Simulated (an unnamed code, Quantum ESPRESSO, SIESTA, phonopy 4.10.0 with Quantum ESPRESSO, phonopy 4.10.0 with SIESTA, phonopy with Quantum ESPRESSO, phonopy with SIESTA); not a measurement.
**AgI (Fm-3m): converging finite-displacement phonons**

Wanted: convergence of finite-displacement phonons of AgI (Fm-3m).

Main program and level: Quantum ESPRESSO 7.5; DFT LDA, plane waves, GBRV ultrasoft pseudopotentials (first level).

Report form: the programs' logs are mostly left out.

## (1) Starting point

Symmetry: Fm-3m, No. 225, cubic system. Conventional cell: a = 6.169 Å, b = 6.169 Å, c = 6.169 Å, α = 90.00°, β = 90.00°, γ = 90.00°. Nearest to Ag lie 6 I at 3.08 Å. I has 6 Ag at 3.08 Å nearest. Farther neighbours and most contacts between anions are not listed.

## (2) A first look

A cheap run with smearing and empty bands tells whether the crystal has a gap, which sets the smearing width and the k meshes later on.

This step: DFT LDA, scalar-relativistic, plane waves, PAW; PAW set soft_1 (unnamed code).

Input file input.yaml:

```yaml
crystal:
  lattice:
    - [-3.0845, 0.0, 3.0845]
    - [0.0, 3.0845, 3.0845]
    - [-3.0845, 3.0845, 0.0]
  atoms:
    - { symbol: Ag, position: [0.0, 0.0, 0.0] }
    - { symbol: I, position: [0.5, 0.5, 0.5] }
kpoints:
  mp_grid: { grid: [6, 6, 6] }
hamiltonian:
  xc: lda
  pseudopotentials: { kind: paw, paw: { folder: soft_1 }, xc_functional: pbe }
scf:
  occupations: { method: gaussian, width: 0.1 }
output:
  forces: true
  stress: true
  eigenvalues: true
```

On the command line:

```sh
dft run input.yaml --threads 2 --pin off --max-ram 5120MiB --backend cpu --events-out ev --progress --plain --runs-dir out
```

It took 0.61 s on 2 threads of Arm Neoverse V2, shared host; peak memory 0.29 GiB; 1.1 s of CPU time.

Worked out from the results:

```yaml
pressure: -5.180 GPa
volume_per_atom: 29.35 Å³
gap_on_the_k_mesh: 0.5184 eV
```

A gap of 0.52 eV opens on this mesh, so the crystal is taken as an insulator; the start stands at -5.2 GPa.

## (3) Relaxing the cell, Quantum ESPRESSO LDA

A level has its own equilibrium cell, which is sought here; levels that aren't relaxed below take the first one's cell. Plane waves with GBRV ultrasoft potentials: the basis doesn't move with the atoms and converges with the cutoff.

This step: DFT LDA, plane waves, GBRV ultrasoft pseudopotentials (Quantum ESPRESSO 7.5).

Input file relax.py:

```python
import os
import numpy as np
from ase.io import read, write
from ase.calculators.espresso import Espresso, EspressoProfile
from ase.constraints import FixSymmetry
from ase.optimize import BFGS
from ase.filters import FrechetCellFilter

def calculator(label):
    return Espresso(profile=EspressoProfile(command='mpirun -n 2 pw.x -nk 2', pseudo_dir=os.path.abspath('pseudo')), directory=label,
                    pseudopotentials={'Ag': 'Ag.upf', 'I': 'I.upf'}, kpts=(8, 8, 8),
                    input_data=dict(ecutwfc=54.0, ecutrho=324.0, occupations='smearing', smearing='gaussian', degauss=0.002, conv_thr=1e-10,
                                    mixing_beta=0.7, electron_maxstep=200, tprnfor=True, tstress=True))

atoms = read('POSCAR')
atoms.set_constraint(FixSymmetry(atoms, symprec=1e-3))
atoms.calc = calculator('relax')
opt = BFGS(FrechetCellFilter(atoms), trajectory='relax.traj')
if not opt.run(fmax=0.002, steps=80):
    raise RuntimeError('relaxation not converged')
print('cell', atoms.cell.cellpar().round(4), 'volume per atom', round(atoms.get_volume() / len(atoms), 4))
```

Input file POSCAR:

```
Ag I 
 1.0000000000000000
    -3.0844999999999998    0.0000000000000000    3.0844999999999998
     0.0000000000000000    3.0844999999999998    3.0844999999999998
    -3.0844999999999998    3.0844999999999998    0.0000000000000000
 Ag  I  
   1   1
Direct
 -0.0000000000000000  0.0000000000000000 -0.0000000000000000
  0.5000000000000000  0.5000000000000000  0.5000000000000000
```

On the command line:

```sh
python relax.py
```

Relaxation path:

| step | energy less that of the first step (eV) | volume (Å³) |
| --- | --- | --- |
| 1 | 0.0000 | 58.69 |
| 2 | -0.0375 | 57.48 |
| 3 | -0.1268 | 49.59 |
| 4 | -0.1380 | 51.61 |
| 5 | -0.1382 | 51.29 |
| 6 | -0.1382 | 51.28 |

| conventional cell, symmetrised | before | after | change |
| --- | --- | --- | --- |
| a (Å) | 6.169 | 5.897 | -4.4 % |
| b (Å) | 6.169 | 5.897 | -4.4 % |
| c (Å) | 6.169 | 5.897 | -4.4 % |
| volume (Å³/atom) | 29.35 | 25.64 | -12.6 % |

Final coordinates:

```
Ag I
1.0
    -2.94871    0.00000    2.94871
     0.00000    2.94871    2.94871
    -2.94871    2.94871    0.00000
Ag I
1 1
Direct
  0.00000 0.00000 0.00000
  0.50000 0.50000 0.50000
```

Worked out from the results:

- volume per atom: 25.64 Å³

The cutoff is raised for this step, since the stress converges more slowly than the forces and a low one would shrink the cell.

## (4) Forces on displaced atoms, Quantum ESPRESSO LDA (own cell)

At the zone centre all cells move alike, so single atoms of the unit cell are moved, by 0.02 Å along the few directions that symmetry leaves unlike. A plane-wave run of another program serves as the yardstick of the series.

Input file forces.py:

```python
import os
import numpy as np
from ase.io import read, write
from ase.calculators.espresso import Espresso, EspressoProfile
from glob import glob

def calculator(label):
    return Espresso(profile=EspressoProfile(command='mpirun -n 2 pw.x -nk 2', pseudo_dir=os.path.abspath('pseudo')), directory=label,
                    pseudopotentials={'Ag': 'Ag.upf', 'I': 'I.upf'}, kpts=(8, 8, 8),
                    input_data=dict(ecutwfc=40.0, ecutrho=240.0, occupations='smearing', smearing='gaussian', degauss=0.002, conv_thr=1e-10,
                                    mixing_beta=0.7, electron_maxstep=200, tprnfor=True, tstress=False))

forces = []
for name in sorted(glob('POSCAR-*')):
    atoms = read(name, format='vasp')
    atoms.calc = calculator(name.replace('POSCAR', 'disp'))
    forces.append(atoms.get_forces())
    print(name, 'energy', round(atoms.get_potential_energy(), 6), 'eV  largest force', round(float(abs(forces[-1]).max()), 5), 'eV/A', flush=True)
np.save('forces.npy', np.array(forces))
```

Input file POSCAR:

```
Ag I 
 1.0000000000000000
    -2.9487118999999993    0.0000000000000000    2.9487118999999993
     0.0000000000000000    2.9487118999999988    2.9487118999999993
    -2.9487118999999993    2.9487118999999993    0.0000000000000000
 Ag  I  
   1   1
Direct
 -0.0000000000000000  0.0000000000000000  0.0000000000000000
  0.4999999999999999  0.5000000000000001  0.5000000000000001
```

Input file displace.py:

```python
import phonopy
from phonopy.interface.calculator import read_crystal_structure, write_supercells_with_displacements

cell, info = read_crystal_structure('POSCAR', interface_mode='vasp')
ph = phonopy.Phonopy(cell, supercell_matrix=[1, 1, 1], primitive_matrix='P')
ph.generate_displacements(distance=0.02)
write_supercells_with_displacements('vasp', ph.supercell, ph.supercells_with_displacements)
ph.save('phonopy_disp.yaml')
print(len(ph.supercells_with_displacements), 'displaced supercells of', len(ph.supercell), 'atoms')
```

On the command line:

```sh
python displace.py
python forces.py
```

The largest force component is 0.017 eV/Å. The forces are taken at 40 Ry, well under the cutoff of the relaxation, so they carry a larger basis error.

## (5) From forces to phonons, Quantum ESPRESSO LDA (own cell)

Forces over shifts give the constants, symmetry fills in the rest, and the drift of the forces is removed so that the acoustic modes vanish at Γ.

Input file phonons.py:

```python
import numpy as np
import phonopy

ph = phonopy.load('phonopy_disp.yaml', produce_fc=False, is_nac=False)
f = np.load('forces.npy')
ph.forces = f - f.mean(axis=1, keepdims=True)
ph.produce_force_constants()
ph.symmetrize_force_constants()
ph.run_qpoints([[0, 0, 0]])
print('THz', np.round(ph.qpoints.frequencies[0], 3))
ph.set_irreps([0, 0, 0], degeneracy_tolerance=0.05)
ph.show_irreps()
```

On the command line:

```sh
python phonons.py
```

Numbers from this step:

```
highest optical zone-centre mode (no LO-TO term) : 75.51 cm⁻¹
lowest optical zone-centre mode                  : 75.51 cm⁻¹
```

No LO-TO term; unit eigenvectors of the mass-weighted matrix. The modes at Γ (shares of kinetic energy by element, %):

| mode | frequency (cm⁻¹) | symmetry | Ag % | I % |
| --- | --- | --- | --- | --- |
| 1 | 0.0 | T1u | 46 | 54 |
| 2 | 0.0 | T1u | 46 | 54 |
| 3 | 0.0 | T1u | 46 | 54 |
| 4 | 75.5 | T1u | 54 | 46 |
| 5 | 75.5 | T1u | 54 | 46 |
| 6 | 75.5 | T1u | 54 | 46 |

Displacements in mode 4 (75.5 cm⁻¹), the largest set to 1:
```
Ag1  0.00  0.00  1.00
I2   0.00  0.00 -0.85
```

The lowest optical mode at Γ lies at 76 cm⁻¹.

## (6) Displaced cells, basis TZP

Each added shell lets the density follow the moving atom better, at a higher cost. Strictly confined atomic orbitals (TZP) keep the basis small; forces then carry an error of the basis and a ripple from the real-space grid.

This step: DFT LDA, numerical atomic orbitals (TZP), PseudoDojo norm-conserving pseudopotentials converted to PSML (SIESTA 5.4.2).

Input file forces.py:

```python
import os
import numpy as np
from ase.io import read, write
from ase.units import Rydberg
from ase.calculators.siesta import Siesta
from ase.calculators.siesta.parameters import Species
from glob import glob

def calculator(label):
    return Siesta(label='siesta', directory=label, command='mpirun -n 2 siesta < PREFIX.fdf > PREFIX.out', xc='PW92', basis_set='TZP',
                  energy_shift=0.005 * Rydberg, mesh_cutoff=800 * Rydberg, spin='non-polarized', pseudo_path=os.path.abspath('pseudo'), symlink_pseudos=True,
                  species=[Species(symbol=e, basis_set='TZP', pseudopotential=e + '.psml') for e in ['Ag', 'I']],
                  fdf_arguments={'kgrid.MonkhorstPack': ['10 0 0 0.0', '0 10 0 0.0', '0 0 10 0.0'], 'SCF.DM.Tolerance': 1e-6, 'MaxSCFIterations': 200, 'SCF.MustConverge': True,
                                 'ElectronicTemperature': '0.01 eV', 'SCF.Mixer.Weight': 0.2, 'SCF.Mixer.History': 8, 'Diag.ParallelOverK': True,
                                 'Grid.CellSampling': ['0.5 0.5 0.0', '0.5 0.0 0.5', '0.0 0.5 0.5']})

forces = []
for name in sorted(glob('POSCAR-*')):
    atoms = read(name, format='vasp')
    atoms.calc = calculator(name.replace('POSCAR', 'disp'))
    forces.append(atoms.get_forces())
    print(name, 'energy', round(atoms.get_potential_energy(), 6), 'eV  largest force', round(float(abs(forces[-1]).max()), 5), 'eV/A', flush=True)
np.save('forces.npy', np.array(forces))
```

POSCAR is that of step 4.

displace.py is that of step 4.

On the command line:

```sh
python displace.py
python forces.py
```

The largest force component is 0.024 eV/Å.

## (7) Force constants by phonopy, basis TZP

phonons.py is that of step 5.

On the command line:

```sh
python phonons.py
```

The highest optical mode goes from 76 cm⁻¹ in the first run to 88 cm⁻¹ in the same cell.

## (8) Side by side: Quantum ESPRESSO LDA GBRV ultrasoft 40 (own cell) and SIESTA LDA TZP

Both runs label their modes, so like is set beside like.

Numbers from this step:

| Item | Value |
| --- | --- |
| root-mean-square difference | 12.56 cm⁻¹ |
| largest difference | 12.56 cm⁻¹ |

Optical modes, paired by symmetry label. Frequencies side by side, by row:

| q (reciprocal lattice) | mode | Quantum ESPRESSO LDA GBRV ultrasoft 40 (own cell) (cm⁻¹) | SIESTA LDA TZP (cm⁻¹) |
| --- | --- | --- | --- |
| 0 0 0 | 4 | 75.51 | 88.07 |
| 0 0 0 | 5 | 75.51 | 88.07 |
| 0 0 0 | 6 | 75.51 | 88.07 |

The largest difference on the solved modes is 12.6 cm⁻¹, 17 % of the first level's highest frequency, on a mode that goes from 76 to 88 cm⁻¹.

## (9) Forces on displaced atoms, basis SZ

Strictly confined atomic orbitals (SZ) keep the basis small; forces then carry an error of the basis and a ripple from the real-space grid.

This step: DFT LDA, numerical atomic orbitals (SZ), PseudoDojo norm-conserving pseudopotentials converted to PSML (SIESTA 5.4.2).

Changes to forces.py since step 6:

```diff
@@ -9,5 +9,5 @@
 def calculator(label):
-    return Siesta(label='siesta', directory=label, command='mpirun -n 2 siesta < PREFIX.fdf > PREFIX.out', xc='PW92', basis_set='TZP',
+    return Siesta(label='siesta', directory=label, command='mpirun -n 2 siesta < PREFIX.fdf > PREFIX.out', xc='PW92', basis_set='SZ',
                   energy_shift=0.005 * Rydberg, mesh_cutoff=800 * Rydberg, spin='non-polarized', pseudo_path=os.path.abspath('pseudo'), symlink_pseudos=True,
-                  species=[Species(symbol=e, basis_set='TZP', pseudopotential=e + '.psml') for e in ['Ag', 'I']],
+                  species=[Species(symbol=e, basis_set='SZ', pseudopotential=e + '.psml') for e in ['Ag', 'I']],
                   fdf_arguments={'kgrid.MonkhorstPack': ['10 0 0 0.0', '0 10 0 0.0', '0 0 10 0.0'], 'SCF.DM.Tolerance': 1e-6, 'MaxSCFIterations': 200, 'SCF.MustConverge': True,
```

POSCAR is that of step 6.

displace.py is that of step 6.

On the command line:

```sh
python displace.py
python forces.py
```

The largest force component is 0.048 eV/Å.

## (10) From forces to phonons, basis SZ

phonons.py is that of step 7.

On the command line:

```sh
python phonons.py
```

The highest optical mode goes from 76 cm⁻¹ in the first run to 126 cm⁻¹ in the same cell.

## (11) The two compared: Quantum ESPRESSO LDA GBRV ultrasoft 40 (own cell) and SIESTA LDA SZ

Numbers from this step:

- root-mean-square difference: 50.57 cm⁻¹
- largest difference: 50.57 cm⁻¹

Optical modes, paired by symmetry label. Frequencies side by side, by row:

| q (reciprocal lattice) | mode | Quantum ESPRESSO LDA GBRV ultrasoft 40 (own cell) (cm⁻¹) | SIESTA LDA SZ (cm⁻¹) |
| --- | --- | --- | --- |
| 0 0 0 | 4 | 75.51 | 126.1 |
| 0 0 0 | 5 | 75.51 | 126.1 |
| 0 0 0 | 6 | 75.51 | 126.1 |

The largest difference on the solved modes is 50.6 cm⁻¹, 67 % of the first level's highest frequency, on a mode that goes from 76 to 126 cm⁻¹.

## (12) Displaced cells, basis SZP

Strictly confined atomic orbitals (SZP) keep the basis small; forces then carry an error of the basis and a ripple from the real-space grid.

This step: DFT LDA, numerical atomic orbitals (SZP), PseudoDojo norm-conserving pseudopotentials converted to PSML (SIESTA 5.4.2).

Changes to forces.py since step 9:

```diff
@@ -9,5 +9,5 @@
 def calculator(label):
-    return Siesta(label='siesta', directory=label, command='mpirun -n 2 siesta < PREFIX.fdf > PREFIX.out', xc='PW92', basis_set='SZ',
+    return Siesta(label='siesta', directory=label, command='mpirun -n 2 siesta < PREFIX.fdf > PREFIX.out', xc='PW92', basis_set='SZP',
                   energy_shift=0.005 * Rydberg, mesh_cutoff=800 * Rydberg, spin='non-polarized', pseudo_path=os.path.abspath('pseudo'), symlink_pseudos=True,
-                  species=[Species(symbol=e, basis_set='SZ', pseudopotential=e + '.psml') for e in ['Ag', 'I']],
+                  species=[Species(symbol=e, basis_set='SZP', pseudopotential=e + '.psml') for e in ['Ag', 'I']],
                   fdf_arguments={'kgrid.MonkhorstPack': ['10 0 0 0.0', '0 10 0 0.0', '0 0 10 0.0'], 'SCF.DM.Tolerance': 1e-6, 'MaxSCFIterations': 200, 'SCF.MustConverge': True,
```

POSCAR is that of step 9.

displace.py is that of step 9.

On the command line:

```sh
python displace.py
python forces.py
```

The largest force component is 0.025 eV/Å.

## (13) From forces to phonons, basis SZP

phonons.py is that of step 10.

On the command line:

```sh
python phonons.py
```

The highest optical mode goes from 76 cm⁻¹ in the first run to 91 cm⁻¹ in the same cell.

## (14) The two compared: Quantum ESPRESSO LDA GBRV ultrasoft 40 (own cell) and SIESTA LDA SZP

Numbers from this step:

* root-mean-square difference: 15.25 cm⁻¹
* largest difference: 15.25 cm⁻¹

Optical modes, paired by symmetry label. Frequencies side by side, by row:

| q (reciprocal lattice) | mode | Quantum ESPRESSO LDA GBRV ultrasoft 40 (own cell) (cm⁻¹) | SIESTA LDA SZP (cm⁻¹) |
| --- | --- | --- | --- |
| 0 0 0 | 4 | 75.51 | 90.76 |
| 0 0 0 | 5 | 75.51 | 90.76 |
| 0 0 0 | 6 | 75.51 | 90.76 |

The largest difference on the solved modes is 15.2 cm⁻¹, 20 % of the first level's highest frequency, on a mode that goes from 76 to 91 cm⁻¹.

## (15) Displaced cells, basis DZ

Strictly confined atomic orbitals (DZ) keep the basis small; forces then carry an error of the basis and a ripple from the real-space grid.

This step: DFT LDA, numerical atomic orbitals (DZ), PseudoDojo norm-conserving pseudopotentials converted to PSML (SIESTA 5.4.2).

Changes to forces.py since step 12:

```diff
@@ -9,5 +9,5 @@
 def calculator(label):
-    return Siesta(label='siesta', directory=label, command='mpirun -n 2 siesta < PREFIX.fdf > PREFIX.out', xc='PW92', basis_set='SZP',
+    return Siesta(label='siesta', directory=label, command='mpirun -n 2 siesta < PREFIX.fdf > PREFIX.out', xc='PW92', basis_set='DZ',
                   energy_shift=0.005 * Rydberg, mesh_cutoff=800 * Rydberg, spin='non-polarized', pseudo_path=os.path.abspath('pseudo'), symlink_pseudos=True,
-                  species=[Species(symbol=e, basis_set='SZP', pseudopotential=e + '.psml') for e in ['Ag', 'I']],
+                  species=[Species(symbol=e, basis_set='DZ', pseudopotential=e + '.psml') for e in ['Ag', 'I']],
                   fdf_arguments={'kgrid.MonkhorstPack': ['10 0 0 0.0', '0 10 0 0.0', '0 0 10 0.0'], 'SCF.DM.Tolerance': 1e-6, 'MaxSCFIterations': 200, 'SCF.MustConverge': True,
```

POSCAR is that of step 12.

displace.py is that of step 12.

On the command line:

```sh
python displace.py
python forces.py
```

The largest force component is 0.047 eV/Å.

## (16) Force constants by phonopy, basis DZ

phonons.py is that of step 13.

On the command line:

```sh
python phonons.py
```

The highest optical mode goes from 76 cm⁻¹ in the first run to 125 cm⁻¹ in the same cell.

## (17) The two compared: Quantum ESPRESSO LDA GBRV ultrasoft 40 (own cell) and SIESTA LDA DZ

Numbers from this step:

- root-mean-square difference: 49.44 cm⁻¹
- largest difference: 49.44 cm⁻¹

Optical modes, paired by symmetry label. Frequencies side by side, by row:

| q (reciprocal lattice) | mode | Quantum ESPRESSO LDA GBRV ultrasoft 40 (own cell) (cm⁻¹) | SIESTA LDA DZ (cm⁻¹) |
| --- | --- | --- | --- |
| 0 0 0 | 4 | 75.51 | 125 |
| 0 0 0 | 5 | 75.51 | 125 |
| 0 0 0 | 6 | 75.51 | 125 |

The largest difference on the solved modes is 49.4 cm⁻¹, 65 % of the first level's highest frequency, on a mode that goes from 76 to 125 cm⁻¹.

(Continued in part 2 of 2.)

[Host names and launcher messages were left out of these logs when they were recorded.]

[Logs are printed without paths, hosts, clocks, repeated set-up lines and the standing remarks that a program may print on its own settings, such as how far it seeks lower states.]

[Hosts, paths, dates, database ids (printed as entryN), source tags and the programs' standing remarks are cut or masked in the printed files.]
